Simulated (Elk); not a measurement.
# Mg2Ge: optical spectrum from first principles

Aim: the dielectric function of Mg2Ge, and the optical constants that follow from it. The cell comes from an older database entry, whose edges can differ from later determinations, mostly by under a per cent.

Calculated with Elk 11.2.3 (patched build); DFT, PBEsol, all-electron APW+lo, Dirac cores, scalar-relativistic bands, independent-particle optical response without local fields.

The database entry behind the starting cell differs from later determinations by our own check (0.1 to 0.3 % short, probably kX units), so it need not match the best structure at ambient conditions.

### Step 1. The structure

It takes space group Fm-3m (No. 225, cubic). The conventional cell has a = 6.378 Å, b = 6.378 Å, c = 6.378 Å, α = 90.00°, β = 90.00°, γ = 90.00°. Nearest to Ge lie 8 Mg at 2.76 Å. Mg has 4 Ge at 2.76 Å nearest. Farther neighbours are not listed.

### Step 2. Ground state

First the ground state: is it a metal or has it a gap?

This step: DFT, PBEsol, all-electron APW+lo, Dirac cores, scalar-relativistic bands, ground state (Elk 11.2.3 (patched build)).

Input file elk.in:

```
tasks
  0
  120

xctype
  22

nempty
  14

lorbcnd
  .true.

rgkmax
  7.0

swidth
  0.0018375

maxscl
  100

epsengy
  1e-05

sppath
  './'

avec
  0.0000000000 6.0263366114 6.0263366114
  6.0263366114 0.0000000000 6.0263366114
  6.0263366114 6.0263366114 0.0000000000

atoms
  2
  'Ge.in'
  1
  0.0000000000 0.0000000000 0.0000000000   0.000 0.000 0.000
  'Mg.in'
  2
  0.7500000000 0.7500000000 0.7500000000   0.000 0.000 0.000
  0.2500000000 0.2500000000 0.2500000000   0.000 0.000 0.000

ngridk
  6 6 6

vkloff
  0.2500 0.5000 0.6250
```

Run with:

```bash
> OMP_NUM_THREADS=2 elk
```

Numbers of over 12 decimals in the logs are rounded to 6 here.

Output:

```text
┌─────────────────────────┐
│ Elk code version 11.2.3 │
└─────────────────────────┘

All units are atomic (Hartree, Bohr, etc.)

┌─────────────────────────────────────────────────┐
│ Ground-state run starting from atomic densities │
└─────────────────────────────────────────────────┘

Lattice vectors :
   0.000000000       6.026336611       6.026336611
   6.026336611       0.000000000       6.026336611
   6.026336611       6.026336611       0.000000000

Reciprocal lattice vectors :
 -0.5213105168      0.5213105168      0.5213105168
  0.5213105168     -0.5213105168      0.5213105168
  0.5213105168      0.5213105168     -0.5213105168

Unit cell volume      :    437.7137148
Brillouin zone volume :   0.5666950910

Muffin-tin inner radius fraction :   0.1000000000E-01

Nuclei treated as point charges

Species : 1 (Ge)
 parameters loaded from : Ge.in
 name : germanium
 nuclear charge    :   -32.00000000
 electronic charge :    32.00000000
 atomic mass :    132414.6196
 muffin-tin radius :    2.400000000
 number of radial points in muffin-tin :    993
 inner part over the whole radius :   0.9906635991E-02
 number on inner part of muffin-tin    :    702
 approximate nuclear radius :   0.7637961215E-04
 number of mesh points to nuclear radius :    340
 atomic positions (lattice), magnetic fields (Cartesian) :
  1 :   0.00000000  0.00000000  0.00000000    0.00000000  0.00000000  0.00000000

Species : 2 (Mg)
 parameters loaded from : Mg.in
 name : magnesium
 nuclear charge    :   -12.00000000
 electronic charge :    12.00000000
 atomic mass :    44305.30466
 muffin-tin radius :    2.200000000
 number of radial points in muffin-tin :    793
 inner part over the whole radius :   0.9941530515E-02
 number on inner part of muffin-tin    :    552
 approximate nuclear radius :   0.5710277704E-04
 number of mesh points to nuclear radius :    241
 atomic positions (lattice), magnetic fields (Cartesian) :
  1 :  -0.25000000 -0.25000000 -0.25000000    0.00000000  0.00000000  0.00000000
  2 :   0.25000000  0.25000000  0.25000000    0.00000000  0.00000000  0.00000000

Total number of atoms per unit cell :    3
Total muffin-tin volume :    147.1103120
 ratio of muffin-tin to unit cell volume :   0.3360879657

Spin treatment :
 spin-unpolarised

Number of Bravais lattice symmetries :   48
Number of crystal symmetries         :   48
Crystal has inversion symmetry
Real symmetric eigensolver will be used

k-point grid :      6     6     6
k-point offset :   0.2500000000      0.5000000000      0.6250000000
k-point set is reduced with full crystal symmetry group
Total number of k-points :      216

Muffin-tin radius times maximum |G+k| :    7.000000000
 using average radius
Maximum |G+k| for APW functions       :    3.088235294
Maximum (1/2)|G+k|²                   :    4.768598616
Maximum |G| for potential and density :    12.00000000
Constant for pseudocharge density :    7
 order of it for each species :   14  14
 order of it for pair densities of each species (exact exchange by exxq0 0: 14) :   11   9
Radial integration step length :    1

G-vector grid sizes :     35    35    35
Number of G-vectors :    12675

Maximum angular momentum used for
 APW functions            :    8
 outer part of muffin-tin :    6
 inner part of muffin-tin :    2

Total nuclear charge    :   -56.00000000
Total core charge       :    22.00000000
Total valence charge    :    34.00000000
Total excess charge     :    0.000000000
Total electronic charge :    56.00000000

Effective Wigner radius, rₛ :    1.231131678

Number of empty states         :     42
Total number of valence states :     60
Total number of core states    :     22

Conduction state local-orbitals added automatically
Third-order local-orbitals added for an l without core states : F
Total number of local-orbitals :    178

Exchange-correlation functional :     22     0     0
 PBEsol, Phys. Rev. Lett. 100, 136406 (2008)
 gradient requirement :    1
 generalised gradient approximation (GGA)

Smearing type :    3
 Fermi-Dirac
Smearing width :   0.1837500000E-02
Effective electronic temperature (K) :    580.2366081

Mixing type :    3
 Broyden mixing, J. Phys. A: Math. Gen. 17, L317 (1984)

Kohn-Sham potential initialised from atomic data

┌──────────────────────────────┐
│ Self-consistent loop started │
└──────────────────────────────┘

┌─────────────────┐
│ Loop number : 1 │
└─────────────────┘

Energies :
 Fermi                       :     0.96555534665651E-01
 sum of occupied eigenvalues :     -1422.0830282130
 electron kinetic            :      2541.6440363507
 core electron kinetic       :      2253.6160397167
 Coulomb                     :     -4929.0466327420
 Coulomb potential           :     -3814.8582304156
 nuclear-nuclear             :     -313.66301918336
 electron-nuclear            :     -5421.9971607810
 Hartree                     :      806.61354722235
 Madelung                    :     -3021.6175175342
 xc potential                :     -148.86883414813
 exchange                    :     -107.45435685062
 correlation                 :     -2.823586
 electron entropic           :    -0.27805888387826E-07
 total energy                :     -2497.6805391111

Density of states at Fermi energy :   0.6664651880E-03
 (states/Hartree/unit cell)

Estimated indirect band gap :   0.3828656339E-01
 from k-point 216 to k-point 127
Estimated direct band gap   :   0.7514432283E-01
 at k-point 1

Charges :
 core                        :    22.00000000
 valence                     :    34.00000000
 interstitial                :    4.209579247
 muffin-tins (core leakage)
  species : 1 (Ge)
   atom 1                    :    30.91742294     (  0.3499073775E-03)
  species : 2 (Mg)
   atom 1                    :    10.43649891     ( -0.9828258785E-07)
   atom 2                    :    10.43649891     ( -0.9828258785E-07)
 total in muffin-tins        :    51.79042075
 total calculated charge     :    55.99964416
 total charge                :    56.00000000
 error                       :   0.3558405377E-03

┌─────────────────┐
│ Loop number : 2 │
└─────────────────┘

Energies :
 Fermi                       :     0.97207981901973E-01
 sum of occupied eigenvalues :     -1422.0410573562
 electron kinetic            :      2540.7740828547
 core electron kinetic       :      2253.1651348241
 Coulomb                     :     -4929.0394081581
 Coulomb potential           :     -3814.8909450425
 nuclear-nuclear             :     -313.66301918336
 electron-nuclear            :     -5421.9500423872
 Hartree                     :      806.57365341238
 Madelung                    :     -3021.5939356369
 xc potential                :     -147.92419516850
 exchange                    :     -107.45328561094
 correlation                 :     -2.823608
 electron entropic           :    -0.30869848658507E-07
 total energy                :     -2498.5422189466

Density of states at Fermi energy :   0.7470310615E-03
 (states/Hartree/unit cell)

Estimated indirect band gap :   0.3785667431E-01
 from k-point 216 to k-point 127
Estimated direct band gap   :   0.7499243458E-01
 at k-point 1

Charges :
 core                        :    22.00000000
 valence                     :    34.00000000
 interstitial                :    4.212505144
 muffin-tins (core leakage)
  species : 1 (Ge)
   atom 1                    :    30.91292787     (  0.3499616679E-03)
  species : 2 (Mg)
   atom 1                    :    10.43728349     ( -0.9828258873E-07)
   atom 2                    :    10.43728349     ( -0.9828258873E-07)
 total in muffin-tins        :    51.78749486
 total calculated charge     :    55.99964408
 total charge                :    56.00000000
 error                       :   0.3559228995E-03

RMS change in Kohn-Sham potential (target) :   0.6814417383     (  0.1000000000E-05)
Absolute change in total energy (target)   :   0.8616798355     (  0.1000000000E-04)

[... 12 loops left out ...]

┌──────────────────┐
│ Loop number : 15 │
└──────────────────┘

Energies :
 Fermi                       :     0.158786
 sum of occupied eigenvalues :     -1418.8875108176
 electron kinetic            :      2541.8528685247
 core electron kinetic       :      2253.6664542818
 Coulomb                     :     -4929.0069760578
 Coulomb potential           :     -3816.3867692907
 nuclear-nuclear             :     -313.66301918336
 electron-nuclear            :     -5420.3923413685
 Hartree                     :      805.04838449400
 Madelung                    :     -3020.8135914125
 xc potential                :     -144.35361005155
 exchange                    :     -107.42739257184
 correlation                 :     -2.825474
 electron entropic           :    -0.90722688912099E-05
 total energy                :     -2497.4069827693

Density of states at Fermi energy :   0.4782433109
 (states/Hartree/unit cell)

Estimated indirect band gap :   0.1337594895E-01
 from k-point 216 to k-point 127
Estimated direct band gap   :   0.6482780008E-01
 at k-point 216

Charges :
 core                        :    22.00000000
 valence                     :    34.00000000
 interstitial                :    4.367970904
 muffin-tins (core leakage)
  species : 1 (Ge)
   atom 1                    :    30.67168414     (  0.3434533448E-03)
  species : 2 (Mg)
   atom 1                    :    10.48017248     ( -0.9828258829E-07)
   atom 2                    :    10.48017248     ( -0.9828258829E-07)
 total in muffin-tins        :    51.63202910
 total calculated charge     :    55.99964912
 total charge                :    56.00000000
 error                       :   0.3508751697E-03

RMS change in Kohn-Sham potential (target) :   0.3209760186E-07 (  0.1000000000E-05)
Absolute change in total energy (target)   :   0.1191533556E-05 (  0.1000000000E-04)

Convergence targets achieved

┌──────────────────┐
│ Loop number : 16 │
└──────────────────┘

Energies :
 Fermi                       :     0.158786
 sum of occupied eigenvalues :     -1418.8875107665
 electron kinetic            :      2541.8528683259
 core electron kinetic       :      2253.6664541052
 Coulomb                     :     -4929.0069757771
 Coulomb potential           :     -3816.3867690993
 nuclear-nuclear             :     -313.66301918336
 electron-nuclear            :     -5420.3923410234
 Hartree                     :      805.04838442969
 Madelung                    :     -3020.8135912274
 xc potential                :     -144.35360999309
 exchange                    :     -107.42739257200
 correlation                 :     -2.825474
 electron entropic           :    -0.90722557696677E-05
 total energy                :     -2497.4069826869

Density of states at Fermi energy :   0.4782424725
 (states/Hartree/unit cell)

Estimated indirect band gap :   0.1337595586E-01
 from k-point 216 to k-point 127
Estimated direct band gap   :   0.6482780568E-01
 at k-point 216

Charges :
 core                        :    22.00000000
 valence                     :    34.00000000
 interstitial                :    4.367970907
 muffin-tins (core leakage)
  species : 1 (Ge)
   atom 1                    :    30.67168414     (  0.3434533409E-03)
  species : 2 (Mg)
   atom 1                    :    10.48017247     ( -0.9828258651E-07)
   atom 2                    :    10.48017247     ( -0.9828258651E-07)
 total in muffin-tins        :    51.63202909
 total calculated charge     :    55.99964912
 total charge                :    56.00000000
 error                       :   0.3508751665E-03

┌──────────────────────────────┐
│ Self-consistent loop stopped │
└──────────────────────────────┘

Warning : core states of species 1 leak from the muffin-tin :   0.3434533409E-03

Wrote STATE.OUT
```

Elapsed: 2.1 min, on 2 threads of Arm Neoverse V1, shared host; peak memory 0.21 GiB; 4.2 min of CPU time.

Numbers from this step:

* total energy: -2497 Ha
* Fermi energy: 4.321 eV
* DOS at the Fermi level: 0.01758 states/eV/cell
* gap on the k-mesh: 0.3640 eV
* direct gap on the mesh: 1.764 eV

There is a gap, 0.36 eV on this mesh (points off the mesh can give less), so no carriers' term is needed.

### Step 3. Independent particles

With the density converged, the vertical transitions are summed over the zone.

This step: DFT, PBEsol, all-electron APW+lo, Dirac cores, scalar-relativistic bands, independent-particle optical response without local fields (Elk 11.2.3 (patched build)).

elk.in, as its differences from that of step 2:

```diff
@@ -1,4 +1,6 @@
 tasks
-  0
-  120
+  121
+
+optcomp
+  1 1
 
@@ -17,9 +19,7 @@
 swidth
-  0.0018375
+  0.0055124
 
-maxscl
-  100
-
-epsengy
-  1e-05
+wplot
+  400 100 0
+  0.0 0.73499
```

Run with:

```bash
> OMP_NUM_THREADS=2 elk
```

Output:

```text
┌─────────────────────────────────┐
│ Elk code version 11.2.3 started │
└─────────────────────────────────┘

Info(readinput): the functional depends on the density's gradient
 muffin-tin radial points multiplied by    2.00000
 (not where nrmtscf is given)

┌────────────────────┐
│ Current task : 121 │
└────────────────────┘

Info(dielectric):
 dielectric tensor written to EPSILON_ij.OUT
 optical conductivity written to SIGMA_ij.OUT
 for components
  i = 1, j = 1

┌──────────────────┐
│ Elk code stopped │
└──────────────────┘
```

Run time: 1.6 s. Hardware: 2 threads; peak memory 0.04 GiB; 3.3 s of CPU time.

Read-outs, printed or worked out from the files:

- electronic dielectric constant ε∞, mean over x, y and z (by symmetry where fewer were run): 14.3
- centre of weight of the strongest loss peak in the window: 12.60 eV

The Im ε, E ∥ x has structure finer than the step of the table below, so its rows give means over 1 eV, whole bins alone (the curve runs from 0 to 20.0 eV). Peaks (eV: height): 2.9: 38.7.

Sum at mesh points, not converged in k; values under the direct gap are tails of Lorentzian lines. Im ε, E ∥ x against photon energy; means over each step:

photon energy (eV), Im ε, E ∥ x and a bar:
```
        1        0.7 #
        2        8.3 ########
        3       32.3 ##############################
        4       13.3 ############
        5        4.3 ####
        6        2.5 ##
        7        1.5 #
        8        0.8 #
        9        0.4 
       10        0.3 
       11        0.2 
       12        0.2 
       13        0.2 
       14        0.2 
       15        0.1 
       16        0.1 
       17        0.1 
       18        0.1 
       19        0.1
```

Sum at mesh points, not converged in k. Table of reflectivity at normal incidence, E ∥ x by photon energy; read off at these points:

photon energy (eV), reflectivity at normal incidence, E ∥ x (%) and a bar:
```
      0.0       33.8 #############
      1.0       36.0 ##############
      2.0       45.6 ##################
      3.0       61.5 ########################
      4.0       69.0 ###########################
      5.0       72.7 #############################
      6.0       64.3 ##########################
      7.0       67.3 ###########################
      8.0       70.5 ############################
      9.0       74.5 ##############################
      9.3       75.2 ##############################
     10.0       67.5 ###########################
     11.0       54.3 #####################
     12.0       46.0 ##################
     13.0       23.8 #########
     14.0       12.2 ####
     15.0        8.2 ###
     16.0        5.9 ##
     17.0        3.9 #
     18.0        2.6 
     19.0        2.0
```

Sum at mesh points, not converged in k; values under the direct gap are tails of Lorentzian lines. Table of loss function −Im 1/ε at q → 0, E ∥ x by energy loss; read off at these points:

| energy loss (eV) | loss function −Im 1/ε at q → 0, E ∥ x |
| --- | --- |
| 0.0 | 0 |
| 0.5 | 0.00127 |
| 1.0 | 0.00239 |
| 1.5 | 0.00418 |
| 2.0 | 0.00943 |
| 2.5 | 0.0162 |
| 3.0 | 0.0283 |
| 3.5 | 0.0339 |
| 4.0 | 0.0432 |
| 4.5 | 0.0549 |
| 5.0 | 0.0609 |
| 5.5 | 0.0954 |
| 6.0 | 0.118 |
| 6.5 | 0.123 |
| 7.0 | 0.142 |
| 7.5 | 0.162 |
| 8.0 | 0.171 |
| 8.5 | 0.192 |
| 9.0 | 0.228 |
| 9.5 | 0.312 |
| 10.0 | 0.552 |
| 10.5 | 0.917 |
| 11.0 | 1.49 |
| 11.5 | 2.27 |
| 12.0 | 3.78 |
| 12.5 | 6.33 |
| 13.0 | 4.90 |
| 13.5 | 2.96 |
| 14.0 | 2.21 |
| 14.5 | 1.97 |
| 15.0 | 1.14 |
| 15.5 | 0.960 |
| 16.0 | 0.746 |
| 16.5 | 0.508 |
| 17.0 | 0.387 |
| 17.5 | 0.288 |
| 18.0 | 0.264 |
| 18.5 | 0.221 |
| 19.0 | 0.193 |
| 19.5 | 0.167 |

Optical constants at common wavelengths, from n + ik = √ε:

| wavelength (nm) | n | k | R (%) | 1/α |
| --- | --- | --- | --- | --- |
| 1550 | 3.91 | 0.056 | 35.2 | 2.2 µm |
| 800 | 4.43 | 0.195 | 40.0 | 326 nm |
| 450 | 5.48 | 3.421 | 59.2 | 10 nm |
| 365 | 3.21 | 4.326 | 64.8 | 6.7 nm |
| 308 | 1.60 | 3.748 | 69.2 | 6.5 nm |
| 248 | 0.71 | 2.737 | 72.7 | 7.2 nm |
| 193 | 0.50 | 1.936 | 66.7 | 7.9 nm |

Below the direct gap, k and the depth come from the tails of the Lorentzian lines, not from transitions.

Rows near the edge hang on the gap, which this functional as a rule makes too small, and phonon-assisted absorption is left out.

### Step 4. Summary of results

* electronic dielectric constant ε∞, mean over x, y and z (by symmetry where fewer were run) (independent particles): 14.3
* centre of weight of the strongest loss peak in the window, first axis: 12.6 eV

What this shows: At this level (PBEsol, independent particles) Mg2Ge has ε∞ = 14.3 and n = 3.91 at 1550 nm. On the mesh the gap is 0.36 eV and the least direct gap 1.76 eV, so on this mesh the band edges lie at different points. Excitons and phonon-assisted transitions are missing, and so are local fields; PBEsol gaps are as a rule too small, which pulls the onset down and ε∞ up. The sum runs over mesh points 0.28 Å⁻¹ apart with no interpolation, so peaks are partly noise of the mesh and static values carry its error. The mesh is shifted off Γ, so gaps read from it can miss the band edges.

[Machine, clock and banner lines and Python warnings are left out of the logs.]

[Logs are printed without paths, hosts, clocks, repeated set-up lines and the standing remarks that a program may print on its own settings, such as how far it seeks lower states.]

[Hosts, paths, dates, database ids (printed as entryN), source tags and the programs' standing remarks are cut or masked in the printed files.]
